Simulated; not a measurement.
## CdBr2 (model structure): what the settings do to the optical spectrum

Settings are changed, step by step, from a base run on CdBr2 (model structure). The structure is a model built here, which may or may not match a known phase.

Main program and level: unnamed code; DFT, PBE, plane-wave PAW, default files, scalar-relativistic, independent-particle optical response without local fields.

## 1. The starting structure

The cell holds 3 atoms: 1 Cd and 2 Br. Its edges and angles: a = 4.457 Å, b = 4.457 Å, c = 30.085 Å, α = 90.0°, β = 90.0°, γ = 90.0°. All Cl replaced by Br in a single layer of CdCl2. Vacuum lies along c. The height across the vacuum is the one that the program set for its solve, not the one typed.

As a file:

```cif
data_structure
_symmetry_space_group_name_H-M 'P 1'
_symmetry_Int_Tables_number 1
_cell_length_a 4.4567
_cell_length_b 4.4567
_cell_length_c 30.0850
_cell_angle_alpha 90.000
_cell_angle_beta 90.000
_cell_angle_gamma 90.000
_cell_volume 597.54
loop_
_atom_site_label
_atom_site_type_symbol
_atom_site_fract_x
_atom_site_fract_y
_atom_site_fract_z
_atom_site_occupancy
Cd1 Cd 0.00000 0.00000 0.31369 1
Br2 Br 0.50000 0.00000 0.26146 1
Br3 Br 0.00000 0.50000 0.36592 1
```

## 2. Relaxation

The structure was built or cut out here, so it is relaxed before any spectrum is computed.

This step: DFT, PBE, plane-wave PAW, default files, scalar-relativistic, relaxation.

File input.yaml:

```yaml
crystal:
  lattice:
    - [4.4566655, 0.0, 0.0]
    - [0.0, 4.4566655, 0.0]
    - [0.0, 0.0, 18.87485745]
  atoms:
    - { symbol: Cd, position: [0.0, 0.0, 0.5] }
    - { symbol: Br, position: [0.5, 0.0, 0.4167539] }
    - { symbol: Br, position: [0.0, 0.5, 0.5832461] }
  periodic: [true, true, false]
kpoints:
  mp_grid: { grid: [6, 6, 1] }
scf:
  occupations: { method: fermi_dirac, width: 0.05 }
hamiltonian:
  xc: pbe
  pseudopotentials: { kind: paw }
output:
  forces: true
  stress: true
relax:
  f_tol: 0.02
  max_steps: 50
  cell: {}
```

The run is started by

```bash
$ dft run input.yaml --threads 4 --pin off --max-ram 8192MiB --backend cpu --events-out ev --progress --plain --runs-dir out
```

Numbers of over 12 decimals in the logs are rounded to 6 here.

The program printed:

```text
[...]
--- Relaxed structure (5 steps of the walk, 5 accepted, 1 SCFs on fresh bases) ---
  F+E_penalty+E_count = -13823.40182734 eV   max|allowed force component| = 3.390e-3 eV/Å   (the final SCF, on the basis selected at the relaxed cell)
  cell:  # Å, volume = 532.4872 Å³
    - [4.207066, 0, 0]
    - [0, 4.207066, 0.0]
    - [0, 0.0, 30.085033]
  atoms:
    - { symbol: Cd, position: [0, 0, 0.313692] }
    - { symbol: Br, position: [0.5, 0, 0.260238] }
    - { symbol: Br, position: [0, 0.5, 0.367146] }
[key lines of the parts left out:]
SCF converged after 7 iterations
Free energy (F): -13823.401827 eV
Fermi energy:    -5.634843 eV
P = ½ c Tr σ = -0.0038 N/m
```

The job ended after 18 s (4 threads of Intel Xeon Platinum 8259CL at 2.50GHz (Skylake/Cascade Lake), shared host; peak memory 0.81 GiB; 63 s of CPU time).

With the open boundary the program solves in a cell lengthened to 30.1 Å along the normal; volumes below are of that cell.

Relaxation path:

| step | energy less that of the first step (eV) | largest force component (eV/Å) | volume (Å³) |
| --- | --- | --- | --- |
| 1 | 0.0000 | 0.3604 | 597.54 |
| 2 | -0.0484 | 0.1241 | 584.86 |
| 3 | -0.0621 | 0.0502 | 575.75 |
| 4 | -0.0862 | 0.0775 | 532.58 |
| 5 | -0.0875 | 0.0035 | 532.49 |
| 6* | -0.0856 | 0.0034 | 532.49 |

Relaxation steps marked * repeat the geometry before them on a plane-wave basis chosen anew for their cell, so energy and pressure can jump there.

Forces are held to the 8 operations that the run works with; a distortion that breaks them can't arise in this run.

| cell as run | before | after | change |
| --- | --- | --- | --- |
| a (Å) | 4.457 | 4.207 | -5.6 % |
| b (Å) | 4.457 | 4.207 | -5.6 % |

The atoms that moved most (Å, along periodic axes as changes of fractional coordinates times the final cell, across vacuum about the mean position):

| atom | dx | dy | dz | length |
| --- | --- | --- | --- | --- |
| Br3 | 0.000 | 0.000 | 0.037 | 0.037 |
| Br2 | 0.000 | 0.000 | -0.037 | 0.037 |

The relaxed structure:

```
Cd Br
1.0
     4.20707    0.00000    0.00000
     0.00000    4.20707    0.00000
     0.00000    0.00000   30.08503
Cd Br
1 2
Direct
  0.00000 0.00000 0.31369
  0.50000 0.00000 0.26024
  0.00000 0.50000 0.36715
```

The relaxation ends with a largest force component of 0.0034 eV/Å.

## 3. Spectrum

With the density converged, the vertical transitions are summed over the zone.

This step: DFT, PBE, plane-wave PAW, default files, scalar-relativistic, independent-particle optical response without local fields.

File input.yaml:

```yaml
crystal:
  lattice:
    - [4.2070660855, 0.0, 0.0]
    - [0.0, 4.2070660855, 0.0]
    - [0.0, 0.0, 18.22]
  atoms:
    - { symbol: Cd, position: [0.0, 0.0, 0.5] }
    - { symbol: Br, position: [0.5, 0.0, 0.4117358653] }
    - { symbol: Br, position: [0.0, 0.5, 0.5882641347] }
kpoints:
  mp_grid: { grid: [6, 6, 1] }
scf:
  occupations: { method: fixed }
hamiltonian:
  xc: pbe
  pseudopotentials: { kind: paw }
output:
  optics:
    e_range: [0, 12]
    de: 0.05
    sigma: 0.15
    nscf_kmesh: { grid: [12, 12, 1] }
    bands: { spectra_wanted_up_to: 12 }
```

The program printed:

```text
[...]
Crystal: 3 atoms, lattice volume = 322.483 Å³
Basis set: ecut = 420 eV, 6249 PW (Γ)
Bands: 21, of which v1, the nominal top of the filled ones, is band 17 counted from 1 (16 counted from 0)
[...]
k-points: 10 of 36
[...]
SCF 1 converged in 9 iterations: F = -13823.402140 eV  dr2 = 3.17e-13
[...]
SCF converged after 9 iterations
Free energy (F): -13823.402140 eV
[...]
Fermi energy:    -4.171258 eV
[...]
(head of the table of spectra)
# eps_inf(xx yy zz) = 1.944621 1.944621 1.929138
# eps_inf_bands = all
# eps_inf_summed_bands(xx yy zz) = 1.899776 1.899776 1.884944
# eps_inf_completed(xx yy zz) = 1.944621 1.944621 1.929138
# k_sum = mesh_cells
# eps2_relative_error = 0.0005
# eps_inf_relative_error = 0.0042
# f_sum_n_eff(xx yy zz) = 15.942591 15.942591 16.051862 of n_electrons = 34.000000
# f_sum_n_eff_momentum_only(xx yy zz) = 14.070191 14.070191 14.110285
# n_bands = 53
# n_bands_set_by = photon_energy
# valid_up_to_ev = 16.720843
# evaluated_top_ev = 119.750000
# all_electron_strengths = true
# band_completion = completed
# lanczos_steps = 9
# wanted_up_to_ev = 12.000000
# change_inside_cells = 0.0006 (estimated)
```

The job ended after 25 s (4 threads; peak memory 1.2 GiB).

This step gave:

- static polarisability along x: 1.370 Å
- onset (0.5 % absorbance, or the direct gap if higher): 3.073 eV
- strongest absorbance peak: 9.346 eV
- peak absorbance: 13.91 %
- least direct gap on the mesh: 3.073 eV
- bands summed: 53
- spectra valid up to: 16.72 eV
- program's estimate of the k-sum error in Im epsilon: 0.05 %
- electrons in the f-sum: 15.94

The absorbance of the free sheet, E ∥ x or y has structure finer than the step of the table below, so its rows give means over 0.5 eV, whole bins alone (the curve runs from 0 to 12 eV). Peaks (eV: height): 4.60: 7.91, 7.40: 10.6, 8.05: 9.65, 9.35: 13.9.

Table of absorbance of the free sheet, E ∥ x or y by photon energy; means over each step:

| photon energy (eV) | absorbance of the free sheet, E ∥ x or y (%) |
| --- | --- |
| 2.5 | 1.1e-4 |
| 3.0 | 0.522 |
| 3.5 | 1.46 |
| 4.0 | 2.02 |
| 4.5 | 5.72 |
| 5.0 | 4.20 |
| 5.5 | 3.22 |
| 6.0 | 4.15 |
| 6.5 | 3.95 |
| 7.0 | 7.77 |
| 7.5 | 9.15 |
| 8.0 | 9.26 |
| 8.5 | 6.67 |
| 9.0 | 9.94 |
| 9.5 | 12.6 |
| 10.0 | 9.39 |
| 10.5 | 6.53 |
| 11.0 | 6.12 |
| 11.5 | 6.87 |

## 4. Line width, 0.3 eV

Only the lines' width or shape changes, not the transitions.

input.yaml: that of step 3 with these lines changed.

```diff
@@ -20,3 +20,3 @@
     de: 0.05
-    sigma: 0.15
+    sigma: 0.3
     nscf_kmesh: { grid: [12, 12, 1] }
```

The program printed:

```text
[...]
Crystal: 3 atoms, lattice volume = 322.483 Å³
Basis set: ecut = 420 eV, 6249 PW (Γ)
Bands: 21, of which v1, the nominal top of the filled ones, is band 17 counted from 1 (16 counted from 0)
[...]
k-points: 10 of 36
[...]
SCF 1 converged in 9 iterations: F = -13823.402140 eV  dr2 = 3.17e-13
[...]
SCF converged after 9 iterations
Free energy (F): -13823.402140 eV
[...]
Fermi energy:    -4.171258 eV
[...]
(head of the table of spectra)
# eps_inf(xx yy zz) = 1.945359 1.945359 1.929847
# eps_inf_bands = all
# eps_inf_summed_bands(xx yy zz) = 1.904152 1.904152 1.888670
# eps_inf_completed(xx yy zz) = 1.945359 1.945359 1.929847
# k_sum = mesh_cells
# eps2_relative_error = 0.0059
# eps_inf_relative_error = 0.0043
# f_sum_n_eff(xx yy zz) = 16.295910 16.295910 16.358875 of n_electrons = 34.000000
# f_sum_n_eff_momentum_only(xx yy zz) = 14.398062 14.398062 14.396113
# n_bands = 56
# n_bands_set_by = photon_energy
# valid_up_to_ev = 16.893471
# evaluated_top_ev = 121.200000
# all_electron_strengths = true
# band_completion = completed
# lanczos_steps = 8
# wanted_up_to_ev = 12.000000
# change_inside_cells = 0.0002 (estimated)
```

It took 25 s on 4 threads; peak memory 1.1 GiB; 96 s of CPU time.

This step gave:

- static polarisability along x: 1.371 Å
- strongest absorbance peak: 9.373 eV
- peak absorbance: 12.76 %
- bands summed: 56
- spectra valid up to: 16.89 eV
- program's estimate of the k-sum error in Im epsilon: 0.59 %
- electrons in the f-sum: 16.30

The runs together. Absorbance of the free sheet against photon energy; read off at these points:

| photon energy (eV) | base run (%) | line width, 0.3 eV (%) |
| --- | --- | --- |
| 2.250 | 0 | 6.3e-5 |
| 2.500 | 0 | 0.00445 |
| 2.750 | 0.00157 | 0.0870 |
| 3.000 | 0.355 | 0.515 |
| 3.250 | 1.39 | 1.14 |
| 3.500 | 1.44 | 1.43 |
| 3.750 | 1.52 | 1.61 |
| 4.000 | 1.97 | 2.09 |
| 4.250 | 2.76 | 3.34 |
| 4.500 | 6.32 | 5.52 |
| 4.600 | 7.91 | 6.05 |
| 4.750 | 6.47 | 5.91 |
| 5.000 | 3.91 | 4.34 |
| 5.250 | 3.17 | 3.38 |
| 5.500 | 3.13 | 3.26 |
| 5.750 | 3.52 | 3.63 |
| 6.000 | 4.46 | 4.12 |
| 6.250 | 3.81 | 4.02 |
| 6.500 | 3.76 | 4.11 |
| 6.750 | 5.18 | 5.53 |
| 7.000 | 8.13 | 7.72 |
| 7.250 | 9.53 | 9.27 |
| 7.350 | 10.4 | 9.45 |
| 7.400 | 10.6 | 9.43 |
| 7.500 | 9.61 | 9.20 |
| 7.750 | 7.95 | 8.67 |
| 8.000 | 9.64 | 9.11 |
| 8.050 | 9.65 | 9.14 |
| 8.250 | 9.29 | 8.55 |
| 8.500 | 5.78 | 6.94 |
| 8.750 | 6.53 | 7.26 |
| 9.000 | 9.74 | 9.92 |
| 9.250 | 13.5 | 12.4 |
| 9.350 | 13.9 | 12.7 |
| 9.500 | 12.8 | 12.4 |
| 9.750 | 10.6 | 10.9 |
| 10.000 | 9.50 | 9.41 |
| 10.250 | 7.87 | 7.91 |
| 10.500 | 6.42 | 6.61 |
| 10.750 | 5.65 | 6.04 |
| 11.000 | 6.32 | 6.18 |
| 11.250 | 6.32 | 6.48 |
| 11.500 | 7.06 | 6.80 |
| 11.600 | 7.20 | 6.78 |
| 11.750 | 6.67 | 6.46 |
| 12.000 | 5.34 | 5.46 |

The static polarisability stays at 1.37 Å, the least direct gap stays at 3.07 eV, the onset stays at 3.07 eV and the strongest peak goes from 9.35 to 9.37 eV, at about the same cost.

## 5. Biaxial strain, x +6.0 %, y +6.0 %

How does the response follow a deformation of the cell?

input.yaml, the sections that differ from step 4:

```yaml
crystal:
  lattice:
    - [4.4594900506, 0.0, 0.0]
    - [0.0, 4.4594900506, 0.0]
    - [0.0, 0.0, 18.22]
  atoms:
    - { symbol: Cd, position: [0.0, 0.0, 0.5] }
    - { symbol: Br, position: [0.5, 0.0, 0.4117358653] }
    - { symbol: Br, position: [0.0, 0.5, 0.5882641347] }
output:
  optics:
    e_range: [0, 12]
    de: 0.05
    sigma: 0.15
    nscf_kmesh: { grid: [12, 12, 1] }
    bands: { spectra_wanted_up_to: 12 }
# kpoints, scf, hamiltonian: as in step 4
```

The program printed:

```text
[...]
Crystal: 3 atoms, lattice volume = 362.342 Å³
Basis set: ecut = 420 eV, 7157 PW (Γ)
Bands: 21, of which v1, the nominal top of the filled ones, is band 17 counted from 1 (16 counted from 0)
[...]
k-points: 10 of 36
[...]
SCF 1 converged in 8 iterations: F = -13823.282589 eV  dr2 = 3.36e-12
[...]
SCF converged after 8 iterations
Free energy (F): -13823.282589 eV
[...]
Fermi energy:    -4.574818 eV
[...]
(head of the table of spectra)
# eps_inf(xx yy zz) = 1.934041 1.934041 1.894966
# eps_inf_bands = all
# eps_inf_summed_bands(xx yy zz) = 1.893211 1.893211 1.854222
# eps_inf_completed(xx yy zz) = 1.934041 1.934041 1.894966
# k_sum = mesh_cells
# eps2_relative_error = 0.0004
# eps_inf_relative_error = 0.0041
# f_sum_n_eff(xx yy zz) = 15.774345 15.774345 15.815513 of n_electrons = 34.000000
# f_sum_n_eff_momentum_only(xx yy zz) = 13.964229 13.964229 13.953270
# n_bands = 56
# n_bands_set_by = photon_energy
# valid_up_to_ev = 16.570088
# evaluated_top_ev = 119.550000
# all_electron_strengths = true
# band_completion = completed
# lanczos_steps = 9
# wanted_up_to_ev = 12.000000
# change_inside_cells = 0.0002 (estimated)
```

Run time: 29 s. Hardware: 4 threads; peak memory 1.3 GiB; 1.8 min of CPU time.

This step gave:

```
static polarisability along x                         : 1.354 Å
onset (0.5 % absorbance, or the direct gap if higher) : 2.716 eV
strongest absorbance peak                             : 9.206 eV
peak absorbance                                       : 10.99 %
least direct gap on the mesh                          : 2.716 eV
spectra valid up to                                   : 16.57 eV
program's estimate of the k-sum error in Im epsilon   : 0.04 %
electrons in the f-sum                                : 15.77
```

The atoms keep their fractional positions in the strained cell; they aren't relaxed.

The absorbance of the free sheet has structure finer than the step of the table below, so its rows give means over 0.5 eV, whole bins alone (the curve runs from 0 to 12 eV). Peaks (eV: height): base run 4.60: 7.91, 7.40: 10.6, 8.05: 9.65, 9.35: 13.9; biaxial strain, x +6.0 %, y +6.0 % 4.20: 7.98, 7.15: 10.3, 7.70: 8.77, 8.55: 8.45, 9.20: 11.0, 11.05: 6.40.

The runs together. Table of absorbance of the free sheet by photon energy; means over each step:

| photon energy (eV) | base run (%) | biaxial strain, x +6.0 %, y +6.0 % (%) |
| --- | --- | --- |
| 2.0 | 0 | 0 |
| 2.5 | 1.1e-4 | 0.143 |
| 3.0 | 0.522 | 1.09 |
| 3.5 | 1.46 | 1.69 |
| 4.0 | 2.02 | 5.69 |
| 4.5 | 5.72 | 5.05 |
| 5.0 | 4.20 | 3.78 |
| 5.5 | 3.22 | 1.94 |
| 6.0 | 4.15 | 1.46 |
| 6.5 | 3.95 | 4.48 |
| 7.0 | 7.77 | 8.48 |
| 7.5 | 9.15 | 7.40 |
| 8.0 | 9.26 | 7.14 |
| 8.5 | 6.67 | 6.86 |
| 9.0 | 9.94 | 8.47 |
| 9.5 | 12.6 | 9.44 |
| 10.0 | 9.39 | 6.99 |
| 10.5 | 6.53 | 5.34 |
| 11.0 | 6.12 | 6.00 |
| 11.5 | 6.87 | 5.24 |

The static polarisability goes from 1.37 to 1.35 Å, the least direct gap goes from 3.07 to 2.72 eV, the onset goes from 3.07 to 2.72 eV and the strongest peak goes from 9.35 to 9.21 eV, at about the same cost.

## 6. The ladder

Times are for 4 threads of Intel Xeon Platinum 8259CL at 2.50GHz (Skylake/Cascade Lake), shared host. The runs compared:

| no. | run | onset (0.5 % absorbance, or the direct gap if higher) (eV) | static polarisability along x (Å) | strongest absorbance peak (eV) | time | memory (GiB) |
| --- | --- | --- | --- | --- | --- | --- |
| 1 | spectrum | 3.073 | 1.370 | 9.346 | 25 s | 1.2 |
| 2 | line width, 0.3 eV | 3.073 | 1.371 | 9.373 | 25 s | 1.1 |
| 3 | biaxial strain, x +6.0 %, y +6.0 % | 2.716 | 1.354 | 9.206 | 29 s | 1.3 |

## 7. What came out

```yaml
static_polarisability_along_x: 1.37 Å
onset_0p5_absorbance_or_the_direct_gap_if_higher: 3.07 eV
strongest_absorbance_peak: 9.35 eV
peak_absorbance: 13.9 %
```

What this shows: The static polarisability moves most in “biaxial strain, x +6.0 %, y +6.0 %” (-1 %). It changes by under 1 % in “line width, 0.3 eV”. Lines 0.15 eV wide carry a tail of absorption under the direct gap, past the threshold already at 3.03 eV. Across the runs of step 6 the onset (0.5 % absorbance, or the direct gap if higher) runs from 2.72 eV (biaxial strain, x +6.0 %, y +6.0 %) to 3.07 eV (spectrum). Excitons and phonon-assisted transitions are missing, and so are local fields; PBE gaps are as a rule too small, which pulls the onset down and the polarisability up. In the base run ε includes the program's bounded estimate of what the bands above those summed add. In the base run the cell is 18.2 Å high, and the in-plane polarisability is (ε − 1) times that height over 4π; a run in another cell uses its own height.

[Logs are printed without paths, hosts, clocks, repeated set-up lines and the standing remarks that a program may print on its own settings, such as how far it seeks lower states.]

[Hosts, paths, dates, database ids (printed as entryN), source tags and the programs' standing remarks are cut or masked in the printed files.]
